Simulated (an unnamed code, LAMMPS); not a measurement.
# Which site? a vacancy of Ca in glassy CaAl2SiO6 (130 atoms): runs compared

Aim: make a vacancy of Ca at several sites of glassy CaAl2SiO6 (130 atoms), relax each, and compare their energies.

Computed with the unnamed code: Kohn-Sham DFT, PBE, PAW (set soft_2), plane waves.

**1. The cell as built**

The cell holds 130 atoms: 26 Al, 13 Ca, 78 O and 13 Si. Its edges and angles: a = 11.756 Å, b = 11.756 Å, c = 11.756 Å, α = 90.0°, β = 90.0°, γ = 90.0°. 130 atoms (26 Al, 13 Ca, 78 O, 13 Si) placed at random at 2.9 g/cm³, melted at 4500 K for 20 ps at fixed volume with the Morse and Coulomb pair potential with partial charges (Pedone, Malavasi, Menziani, Cormack and Segre, J. Phys. Chem. B 110, 11780 (2006)). Quenched from 4500 K to 300 K at 10 K/ps and fixed volume, held 5 ps.

What the set-up can't give: The quench rate of 10 K/ps is many orders above laboratory rates, so the cell is likely richer in defects and strain than a real sample. The starting topology of bonds comes from the classical model, and needn't be the one that DFT or experiment would give. Sampling is at Γ alone, for a cell whose shortest periodic width is 12 Å.

**2. The reference run**

The reference is a single point at the end of the relaxation.

Every defect cell starts from the geometry of this run and is relaxed in the fixed cell.

Its input, with most atom lines left out:

```yaml
crystal:
  lattice:
    - [11.7561, 0.0, 0.0]
    - [0.0, 11.7561, 0.0]
    - [0.0, 0.0, 11.7561]
  atoms:
    - { symbol: Al, position: [0.24448, 0.36168, 0.46115] }
    - { symbol: Al, position: [0.31226, 0.26669, 0.02943] }
    - { symbol: Al, position: [0.31474, 0.98208, 0.06009] }
    - { symbol: Al, position: [0.10699, 0.59814, 0.49524] }
    - { symbol: Al, position: [0.21993, 0.07958, 0.43141] }
    - { symbol: Al, position: [0.27589, 0.17923, 0.24658] }
    - { symbol: Al, position: [0.55774, 0.28312, 0.94289] }
    [... atom lines 8 to 130 left out ...]
kpoints:
  mp_grid: { grid: [1, 1, 1] }
hamiltonian:
  xc: pbe
scf:
  occupations: { method: fermi_dirac, width: 0.05 }
output:
  forces: true
  stress: true
  populations: intrinsic
  dos:
    method: { smearing: { sigma: 0.15 } }
    de: 0.1
    projected: { site_lists: { Al: [Al], Ca: [Ca], O: [O], Si: [Si] } }
  eigenvalues: true
  write_density: true
  write_potential: true
  volumetric_format: npy
  elf: true
```

| Quantity | Value |
| --- | --- |
| free energy per atom | -694.6165 eV/atom |
| r.m.s. force component | 0.00722 eV/Å |
| pressure | -0.01692 GPa |

Filled and empty levels are parted by 3.53 eV (at Γ alone); a semilocal functional tends to put such gaps too low. In a disordered cell it changes from sample to sample, and tail or defect levels can set it.

**3. The runs**

Each row is one run, on 8 threads of Arm Neoverse V1, shared host. The free energy is the program's total, comparable only between runs with the same functional, potentials and atoms.

| run | atoms | outcome | ionic steps, all passes | free energy (eV) | time | host memory (GiB) |
| --- | --- | --- | --- | --- | --- | --- |
| Single point at the start | 130 | converged | - | -90289.042 | 12 s | 2.4 |
| Relaxation | 130 | converged | 13 | -90300.141 | 2.3 min | 2.4 |
| Single point at the relaxed geometry | 130 | converged | - | -90300.141 | 22 s | 2.4 |
| Vacancy of Ca, site Ca28 | 129 | converged | 16 | -88476.306 | 13 min | 4.1 |
| Vacancy of Ca, site Ca37 | 129 | converged | 19 | -88475.595 | 14 min | 4.1 |
| Vacancy of Ca, site Ca36 | 129 | converged | 15 | -88474.873 | 12 min | 4.1 |
| Vacancy of Ca, site Ca27 | 129 | converged | 24 | -88475.736 | 17 min | 4.1 |
| Vacancy of Ca, site Ca32 | 129 | cut at the time limit | 17 | -88475.671 | 14 min | 4.1 |

The surroundings of site Ca28, the cheapest one, after relaxation: 10 atoms, nearest first, with positions taken from that point. Atoms keep their numbers of the cell before the removal, where the removed atom was number 28.

| atom | x | y | z | distance (Å) | bonds | moment (μB) |
| --- | --- | --- | --- | --- | --- | --- |
| O112 | -0.66 | 0.96 | 2.16 | 2.45 | 3 | 0.15 |
| O51 | -0.79 | 1.71 | -1.74 | 2.57 | 3 | 0.01 |
| Ca38 | -2.00 | 1.76 | 0.41 | 2.69 | 8 | 0.00 |
| O65 | 2.50 | -0.70 | 1.00 | 2.78 | 3 | 0.00 |
| O79 | -2.92 | -0.40 | 0.28 | 2.96 | 3 | 0.00 |
| O93 | -1.46 | -2.74 | -0.62 | 3.16 | 3 | 0.00 |
| O47 | 0.17 | -0.51 | -3.14 | 3.19 | 3 | 0.00 |
| Al17 | -1.28 | 0.51 | -2.94 | 3.25 | 4 | 0.00 |
| O72 | 2.57 | 1.97 | -0.59 | 3.29 | 3 | 0.00 |
| Al9 | 3.29 | 0.37 | -0.20 | 3.31 | 4 | 0.00 |

The column of bonds counts only the pairs O-Al within 2.27 Å, O-Si within 2.08 Å, O-Ca within 3.02 Å; other neighbours, such as metal atoms beside each other in a compound, aren't counted, and periodic images can show an atom twice.

**4. The sites compared**

All these cells hold the same atoms, so their energies can be compared with no chemical potential.

| site | neighbours | mean distance (Å) | atoms within 6 Å | energy over the best site (eV) | before relaxation (eV) | gain on relaxing (eV) | moment (μB) |
| --- | --- | --- | --- | --- | --- | --- | --- |
| Ca28 | O4 | 2.47 | 76 | 0.00 | 0.00 | 2.03 | 2.0 |
| Ca27 | O5 | 2.44 | 67 | 0.57 | 0.33 | 1.79 | 2.0 |
| Ca32 * | O6 | 2.52 | 67 | 0.63 | 0.68 | 2.08 | - |
| Ca37 | O7 | 2.53 | 69 | 0.71 | 0.37 | 1.69 | 2.0 |
| Ca36 | O6 | 2.44 | 67 | 1.43 | 0.89 | 1.49 | 2.0 |

* The relaxation didn't finish, so this cell's energy would fall further, and differences against it can move either way. Neighbours are those of the relaxed host within 2.88 Å (O-Ca); other pairs aren't counted.

**5. Outcome**

The cheapest site is Ca28 (4 neighbours, O4); the dearest, Ca36 (6 neighbours, O6), costs 1.4 eV more. By coordination the energies over the best site are 0.00 eV with 4 neighbours, 0.57 eV with 5 neighbours, 0.63 to 1.43 eV with 6 neighbours and 0.71 eV with 7 neighbours. At Ca32 (largest move 2.0 Å) other atoms changed place, so the end state is more than the plain defect. Relaxation gains 1.5 to 2.1 eV and leaves the best site the same.

**Limits.** Defects are neutral and interact with their images. The reference ran with fermi-dirac smearing of 0.05 eV, but 5 of the 5 defect cells with fermi-dirac smearing of 0.025 eV, spin polarised. In a disordered cell the relaxation can also rearrange atoms far from the site. In the spin-polarised runs the search for a state of lower energy was switched off. Only 5 of the 13 Ca sites were tried; unless symmetry makes the others alike to these, a cheaper one may exist. A local or semilocal functional tends to spread out the unpaired spin of such defects.

The DFT runs together took 73 min of wall time.

[Logs are printed without paths, hosts, clocks, repeated set-up lines and the standing remarks that a program may print on its own settings, such as how far it seeks lower states.]

[Hosts, paths, dates, database ids (printed as entryN), source tags and the programs' standing remarks are cut or masked in the printed files.]
